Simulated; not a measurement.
# Vibrations at H_i in SrAl2S4 (Cccm)

Which modes are local to H_i in SrAl2S4 (Cccm), and how do they shift with mass?

Method: plane-wave PAW DFT, PBEsol; finite-displacement force constants among the atoms nearest to a defect, the others at rest.

## Step 1: The starting structure

The cell holds 85 atoms: 12 Sr, 24 Al, 48 S and 1 H. Cell: a = 15.733 Å, b = 11.937 Å, c = 10.415 Å, α = 90.0°, β = 90.0°, γ = 78.5°. It derives from SrAl2S4 (space group Cccm). Nearest the centre at fractional (0.477, 0.525, 1.000): H85 at 1.43 Å, S40 at 1.45 Å, S45 at 1.98 Å, Al22 at 2.70 Å, Sr4 at 2.76 Å, Sr10 at 2.82 Å, Al15 at 2.89 Å, S82 at 3.09 Å. The cell carries charge +1.

The cell's shortest repeat is 10.4 Å.

## Step 2: Vibrational modes, charge +1

Displacing only the atoms next to the defect is far cheaper than the whole cell and serves for modes that stay there; each atom costs up to six self-consistent solves.

The 5 atoms nearest to the defect's light atom are displaced in turn, the others stay at rest.

File phon.qp1/input.yaml:

```yaml
crystal:
  lattice:
    - [11.83417126, 10.36681709, 0.0]
    - [-5.91708563, 10.36681709, 0.0]
    - [0.0, 0.0, 10.41477452]
  atoms:
    - { symbol: Sr, position: [0.16541913775, 0.33207737894, 0.25449183552] }
    - { symbol: Sr, position: [0.16577781449, 0.83479874228, 0.25190850347] }
[... 1 atom line left out ...]
    - { symbol: Sr, position: [0.50950329022, 0.49681487454, 0.25936314199] }
[... 3 atom lines left out ...]
    - { symbol: Sr, position: [0.16638439312, 0.83551590515, 0.75038064304] }
[... 1 atom line left out ...]
    - { symbol: Sr, position: [0.51545172275, 0.48785396869, 0.73750856405] }
[... 4 atom lines left out ...]
    - { symbol: Al, position: [0.41432546746, 0.31364065016, -0.00287533376] }
    - { symbol: Al, position: [0.41264173047, 0.82690000985, 0.00629306214] }
    - { symbol: Al, position: [0.74643445432, 0.49081842777, -0.00033328661] }
[... 2 atom lines left out ...]
    - { symbol: Al, position: [0.2432681797, 0.50584868855, 0.00333809812] }
    - { symbol: Al, position: [0.58904276829, 0.17281681166, -0.0002107356] }
    - { symbol: Al, position: [0.5863964053, 0.67230587524, 0.00105440634] }
[... 4 atom lines left out ...]
    - { symbol: Al, position: [0.41381923199, 0.32486019387, 0.49991730338] }
[... 6 atom lines left out ...]
    - { symbol: Al, position: [0.5905222695, 0.67519804893, 0.50008338549] }
[... 4 atom lines left out ...]
    - { symbol: S, position: [0.39452624145, 0.02153542376, 0.0007124947] }
    - { symbol: S, position: [0.38708940739, 0.52202298385, 0.02710465661] }
    - { symbol: S, position: [0.72844464958, 0.18672934486, -9.784529e-05] }
    - { symbol: S, position: [0.72615029928, 0.68657418487, -0.0016276904] }
    - { symbol: S, position: [0.27305070602, 0.31191224294, 0.00125656485] }
    - { symbol: S, position: [0.27269388184, 0.81160912656, 0.00355876901] }
    - { symbol: S, position: [0.60463605149, 0.47657084586, 0.00076912656] }
[... 5 atom lines left out ...]
    - { symbol: S, position: [0.55270610142, 0.36033133721, 0.49714105713] }
[... 6 atom lines left out ...]
    - { symbol: S, position: [0.45488005567, 0.63161570901, 0.50138204729] }
[... 4 atom lines left out ...]
    - { symbol: S, position: [0.33572473394, 0.41752839256, 0.33496002161] }
    - { symbol: S, position: [0.33472422447, 0.91479923693, 0.33564573414] }
[... 1 atom line left out ...]
    - { symbol: S, position: [0.66958666095, 0.58404630337, 0.33551229073] }
[... 1 atom line left out ...]
    - { symbol: S, position: [0.161405206, 0.58249367118, 0.16779828437] }
    - { symbol: S, position: [0.50057033544, 0.25025804411, 0.16341526289] }
    - { symbol: S, position: [0.50160931493, 0.74923899237, 0.16735817867] }
    - { symbol: S, position: [0.8332881034, 0.41624859904, 0.16456696158] }
[... 3 atom lines left out ...]
    - { symbol: S, position: [0.33751685334, 0.41878184308, 0.66629048117] }
    - { symbol: S, position: [0.33449153144, 0.91482633652, 0.66571643129] }
[... 1 atom line left out ...]
    - { symbol: S, position: [0.66988755294, 0.58401240518, 0.66461154946] }
[... 1 atom line left out ...]
    - { symbol: S, position: [0.16631540613, 0.58414802829, 0.83556121179] }
    - { symbol: S, position: [0.50162352603, 0.24960120287, 0.83334159107] }
    - { symbol: S, position: [0.49232393071, 0.73850103689, 0.83956892225] }
    - { symbol: S, position: [0.8333165701, 0.4155804769, 0.83514775865] }
[... 1 atom line left out ...]
    - { symbol: H, position: [0.40608479973, 0.59368665607, -0.06810486777] }
  host:
    repeats: [1, 1, 1]
    atoms:
      - { symbol: Sr, position: [0.16666667, 0.33333333, 0.25] }
      - { symbol: Sr, position: [0.16666667, 0.83333333, 0.25] }
      # ... 82 more atoms of the perfect host
total_charge: 1
basis:
  ecutwfc: 420
  xc_grid: 2
hamiltonian:
  xc: pbesol
kpoints:
  mp_grid: { grid: [1, 1, 1] }
scf:
  occupations: { method: fermi_dirac, width: 0.01 }
  max_iter: 60
output: {}
checkpoint:
  read: "../qp1.relax_smeared.run"
  write: "../phon.qp1.run"
  compress: false
  write_wavefunctions: false
  write_every: 100000
phonons:
  supercell: [1, 1, 1]
  displaced_sites: [9, 15, 39, 81, 84]
```

Command:

```bash
dft run input.yaml --threads 4 --pin off --max-ram 7536MiB --backend cpu --events-out ev --progress --plain --runs-dir out
```

Numbers of over 12 decimals in the logs are rounded to 6 here.

Log:

```text
[... repeated set-up lines and file paths are left out, and long positions are rounded to six places ...]
Engine: dft, x86_64-unknown-linux-gnu
Pseudopotentials: kind: paw
Pseudopotential: Sr, paw, valence charge 10, recommended cutoff 420 eV (normal), Sr.paw
Pseudopotential: Al, paw, valence charge 3, recommended cutoff 420 eV (normal), Al.paw
Pseudopotential: S, paw, valence charge 6, recommended cutoff 420 eV (normal), S.paw
Pseudopotential: H, paw, valence charge 1, recommended cutoff 420 eV (normal), H.paw
Functional definition: PBEsol
  exchange = pbesol_x
  correlation = pbesol_c
Crystal: 85 atoms, lattice volume = 1916.569 Å³
Basis set: ecut = 420 eV, 37457 PW (Γ), exchange–correlation on 216×160×144 points (8 copies of the dense FFT grid, shifted against one another)
Bands: 325, of which v1, the nominal top of the filled ones, is band 240 counted from 1 (239 counted from 0)
Symmetry: 1 space group operations
k-points: 1
Non-local potential: Sr, projectors of the file, l = 0: 3, l = 1: 2, l = 2: 2
Non-local potential: Al, projectors of the file, l = 0: 2, l = 1: 2, l = 2: 1
Non-local potential: S, projectors of the file, l = 0: 2, l = 1: 2, l = 2: 2
Non-local potential: H, projectors of the file, l = 0: 2, l = 1: 1
PAW form: soft (Blöchl's): semilocal exchange-correlation on the pseudo side does not see the compensation charge
PAW frozen core: Sr, regenerated for the run's functional, and the local potential with it (the file was generated under x = pbe(κ = 0.804, μ = 0.219515), c = pbe(β = 0.066725))
PAW frozen core: Al, regenerated for the run's functional, and the local potential with it (the file was generated under x = pbe(κ = 0.804, μ = 0.219515), c = pbe(β = 0.066725))
PAW frozen core: S, regenerated for the run's functional, and the local potential with it (the file was generated under x = pbe(κ = 0.804, μ = 0.219515), c = pbe(β = 0.066725))
PAW one-centre angular grid: Sr, 110 points (default); XC on 64 Gauss nodes
PAW one-centre angular grid: Al, 110 points (default); XC on 64 Gauss nodes
PAW one-centre angular grid: S, 110 points (default); XC on 64 Gauss nodes
PAW one-centre angular grid: H, 110 points (default); XC on 64 Gauss nodes
Initial density: read from a saved state, or passed on in memory by an earlier SCF of this step, an earlier step, the calling program or the single point that the run made first
Initial wavefunctions: those read from a saved state, or passed on in memory by an earlier step or the calling program
Functional: x = pbesol(κ = 0.804, μ = 0.123457), c = pbesol(β = 0.046)
iter 1 solved again at ethr=9.24e-12 eV; its pass at ethr=3.10e-3 eV (dr2=4.44e-8 eV) is discarded
SCF iter   1: F=—  HF=-97114.205320 eV  |F-HF|=—  |Δ(HF+E_count)|=         —  Δρ=1.23e-6  dr2=4.41e-8  ethr=9.24e-12  ⟨swp⟩=2.0  Hψ=904  notcnv=0
preconditioner: auto → Resta (q_TF=auto, 2.166 Å⁻¹)  ε∞=3.5  [insulator: Δε(μ)=3.426 eV  Ē_g=11.374 eV  σ=0.010 eV  W_gap=1.00  n_scr=328 (ndim 8)  ℏωp=18.1 eV  f_vac=0.036  D(μ)=0.00/eV (n_scr^D=0)  ε∞_Penn≈3.5]
SCF iter   2: F=—  HF=-97114.205320 eV  |F-HF|=—  |Δ(HF+E_count)|=   1.04e-8  Δρ=7.12e-7  dr2=1.43e-8  ethr=9.19e-12  ⟨swp⟩=2.0  Hψ=469  notcnv=0
SCF iter   3: F=—  HF=-97114.205320 eV  |F-HF|=—  |Δ(HF+E_count)|=   1.26e-8  Δρ=2.14e-7  dr2=2.16e-9  ethr=2.98e-12  ⟨swp⟩=2.0  Hψ=502  notcnv=0
SCF iter   4: F=—  HF=-97114.205320 eV  |F-HF|=—  |Δ(HF+E_count)|=   2.17e-9  Δρ=5.07e-8  dr2=8.57e-11  ethr=1.00e-12  ⟨swp⟩=2.0  Hψ=457  notcnv=0
SCF iter   5: F=-97114.205320 eV  HF=-97114.205320 eV  |F-HF|=4.37e-11  |Δ(HF+E_count)|=  2.18e-10  Δρ=1.90e-8  dr2=1.48e-11  ethr=1.00e-12  ⟨swp⟩=4.0  Hψ=1037  notcnv=0
SCF 1 converged in 5 iterations: F = -97114.205320 eV  dr2 = 1.48e-11
[...]
SCF 2 converged in 8 iterations: F = -97114.205303 eV  dr2 = 1.55e-12
[...]
SCF 3 converged in 8 iterations: F = -97114.205286 eV  dr2 = 4.14e-12
[...]
SCF 7 converged in 8 iterations: F = -97114.205269 eV  dr2 = 4.73e-12
[...]
SCF 8 converged in 8 iterations: F = -97114.205302 eV  dr2 = 1.34e-12
[...]
SCF 9 converged in 8 iterations: F = -97114.205327 eV  dr2 = 5.06e-12
[...]
SCF 10 converged in 8 iterations: F = -97114.205298 eV  dr2 = 1.32e-12
[...]
SCF 11 converged in 8 iterations: F = -97114.205289 eV  dr2 = 4.13e-12
[...]
SCF 12 converged in 8 iterations: F = -97114.205295 eV  dr2 = 1.43e-12
[...]
SCF 13 converged in 8 iterations: F = -97114.205274 eV  dr2 = 3.99e-12
[...]
SCF 14 converged in 8 iterations: F = -97114.205265 eV  dr2 = 1.77e-12
[...]
SCF 27 converged in 8 iterations: F = -97114.205306 eV  dr2 = 2.58e-12
[...]
SCF 28 converged in 8 iterations: F = -97114.205316 eV  dr2 = 1.82e-12
[...]
SCF 29 converged in 8 iterations: F = -97114.205295 eV  dr2 = 4.26e-12
[...]
SCF 30 converged in 8 iterations: F = -97114.205294 eV  dr2 = 1.35e-12
[...]
SCF 31 converged in 8 iterations: F = -97114.205314 eV  dr2 = 5.17e-12
SCF converged after 5 iterations
Free energy (F): -97114.205320 eV
Harris-Foulkes:  -97114.205320 eV  (|F-HF|=4.37e-11)
Internal energy: -97114.205320 eV  (E = F + TS)
E sigma→0 (E₀):  -97114.205320 eV
Fermi energy:    6.185854 eV
--- Per-component energies (eV) ---
  E_band       = -1472.796191
  E_kinetic    = 8682.680310
  E_local      = -15419.760509  (includes V_loc(G=0)·N_el)
  E_nonlocal   = 4052.500842
  E_hartree    = 4458.317239
  E_xc         = -7653.610666
  E_vxc        = -6876.393462  (∫ρ·V_xc dr)
  E_paw        = -70691.210186  (= ΣΔE_a)
  E_vpaw       = -828.456731  (= ΣTr[D̂ρ^β])
  E_aug_tail   = -0.001097  (compensation charges beyond the density's cutoff)
  E_ewald      = -20548.166327
  E_core_change = 5.045072  (= ΣΔE_core)
  E_smearing   = -0.000000  (= −TS)
  E_closure    = -0.000000  (closes the sum)
  E_deformation_potential = 12.304358  (in the stress; not in F)
  Σ components = -97114.205320   (vs F -97114.205320, Δ=0.00e0)
--- Forces (eV/Å), atoms counted from 1 ---
  atom   1  Sr     0.00028806    -0.00219581     0.00235781
  atom   2  Sr     0.00000984    -0.00008683     0.00174357
  [... 1 atom left out ...]
  atom   4  Sr    -0.00081559    -0.00031777    -0.00295052
  [... 5 atoms left out ...]
  atom  10  Sr     0.00239595     0.00424962    -0.00401552
  [... 4 atoms left out ...]
  atom  15  Al     0.00607942    -0.00458607     0.00324367
  atom  16  Al    -0.00112522    -0.00131615    -0.00295042
  [... 5 atoms left out ...]
  atom  22  Al    -0.00084777     0.00166893     0.00459741
  [... 17 atoms left out ...]
  atom  40  S      0.00342619     0.00644868     0.00251212
  [... 4 atoms left out ...]
  atom  45  S     -0.00087095    -0.00169545    -0.00104407
  [... 24 atoms left out ...]
  atom  70  S     -0.00220913    -0.00424699    -0.00455421
  [... 11 atoms left out ...]
  atom  82  S      0.00074346    -0.00062496    -0.00436453
  [... 2 atoms left out ...]
  atom  85  H     -0.00489623     0.00190359     0.00419567
  max |Σ_I F_I| component: 8.27e-6 eV/Å
--- Band table (eV) ---
  k-point 0: bands = ["-29.2304", "-29.1001", "-29.0901", "-29.0323", [... 317 left out ...] "10.7689", "10.7871", "10.8268", "10.8495"]
--- Phonons: 30 displaced members + reference (amplitude 0.0025 Å, Σ member SCF iterations 245) ---
  symmetry images taken by strict's conditions (phonons.symmetry_images: auto; settled by no image being taken that strict refuses)
  force constants formed among 5 of 85 sites (Sr 9, Al 15, S 39, S 81, H 84); the other 80 at rest. The modes move the named sites alone.
  the frequencies, the zero-point energy and the sums are of the block with the acoustic sum rule laid on its rows. Row sums over every site: 1.9e-4 eV/Å² at the most
  transpose residual: 5.7e-5 eV/Å²
  largest component of a force at the reference: 6.4e-3 eV/Å on a named site, 6.1e-3 eV/Å on a site at rest
  frequencies among the named sites at Γ of the cell (cm⁻¹): 87.09 113.78 126.15 138.23 151.90 202.44 209.14 287.50 287.82 332.95 384.38 432.12 499.66 652.47 2306.07
  unstable modes among the named sites: 0
  frequencies as built, with no sum rule (cm⁻¹): 87.09 113.78 126.15 138.23 151.90 202.44 209.13 287.50 287.82 332.95 384.38 432.13 499.65 652.47 2306.07
  zero-point energy: 0.385076 eV/cell   skipped modes (ω ≤ 0): 0
  not written: the harmonic force-constant file, the file of eigenvectors (these modes' are written with the force constants), the density of states and the dispersion, which are of every site
```

The job ended after 3.1 min (4 threads of Intel Xeon 6975P-C (Granite Rapids), shared host; peak memory 2.2 GiB).

Reading the cycles: dr2 is the Hartree energy of the density residual (eV), the measure of convergence; HF is the Harris–Foulkes estimate of the energy, which meets the free energy F at convergence.

Frequencies (cm⁻¹): 87, 114, 126, 138, 152, 202, 209, 288, 288, 333, 384, 432, 500, 652, 2306.

The highest modes, neighbours within 0.3 cm⁻¹ together, with the atoms that hold the largest share of the mass-weighted motion:

```
mode (cm⁻¹)  modes  mostly on  share
       2306      1        H85   0.97
        652      1        H85   0.97
        500      1        H85   0.93
        432      1       Al16   0.72
        384      1       Al16   0.75
        333      1       Al16   0.97
        288      1        S82   0.86
        288      1        S40   0.93
        209      1        S40   0.90
        202      1        S82   0.58
        152      1        S40   0.95
        138      1        S82   0.80
```

Displacements in the mode at 2306 cm⁻¹, the longest set to 1:

```
atom     x      y      z
 H85  0.14  -0.64   0.75
 S40  0.00   0.02  -0.02
```

The same force constants with one atom's mass changed (harmonic; one of equivalent atoms and modes; a selection: the three modes with most weight on each atom were tried, and rows pass where the shift fits the atom's share). 0.113 u is the muon, whose zero-point motion makes the harmonic value poor.

```
atom  mass (u)  new mass (u)  mode (cm⁻¹)  with the new mass (cm⁻¹)  old over new
 H85     1.008         0.113         2306                      6776         0.340
 H85     1.008         0.113          652                      1926         0.339
 H85     1.008         0.113          500                      1461         0.342
 H85     1.008         2.014         2306                      1658         1.391
 H85     1.008         2.014          652                       469         1.392
 H85     1.008         2.014          500                       364         1.374
 H85     1.008         3.016         2306                      1376         1.676
 H85     1.008         3.016          652                       391         1.670
 H85     1.008         3.016          500                       312         1.604
 S82    32.060        33.968          288                       280         1.026
 S40    32.060        33.968          288                       280         1.028
 S40    32.060        33.968          209                       204         1.023
 S82    32.060        33.968          202                       199         1.017
 S40    32.060        33.968          152                       148         1.028
 S82    32.060        33.968          138                       135         1.023
```

## Step 3: Summary of results

```yaml
atoms_displaced: 5
highest_modes: 2306, 652, 500, 432 cm⁻¹
highest_mode_lies_on: H85, share 0.97
```

The highest mode among the displaced atoms lies at 2306 cm⁻¹, with a share of 0.97 on H85. More than 3 % above the host's highest zone-centre mode (512 cm⁻¹, from a linear-response run of the host's unit cell, which may be at another functional or a lower cutoff, so it is good to some per cent) lie 2306 cm⁻¹ (H85), 652 cm⁻¹ (H85). A mode above the host's spectrum can't spread into the crystal, and holding atoms can only lower the highest mode, so that one is local unless the host has higher modes off the zone centre. In the relaxed cell the nearest neighbours of H85 are S40 at 1.38 Å, S82 at 2.59 Å and Sr10 at 2.79 Å. Deuterium moves the 2306 cm⁻¹ mode to 1658 cm⁻¹, a ratio of 1.391 against √2 = 1.414 for a hydrogen on a fixed wall. These values are harmonic: anharmonicity lowers a free stretch of hydrogen by some per cent, and for hydrogen in a short hydrogen bond or a bridge it is much larger. Limits: harmonic modes at zero temperature, the far atoms held, one cell of 85 atoms sampled at the zone centre, and PBEsol's own bond lengths, which move frequencies by a few per cent.

[Logs are printed without paths, hosts, clocks, repeated set-up lines and the standing remarks that a program may print on its own settings, such as how far it seeks lower states.]

[Hosts, paths, dates, database ids (printed as entryN), source tags and the programs' standing remarks are cut or masked in the printed files.]

[For some hosts the program warned that the k-mesh of the response run may be too coarse for force constants and the static dielectric constant; such warnings are not shown here.]
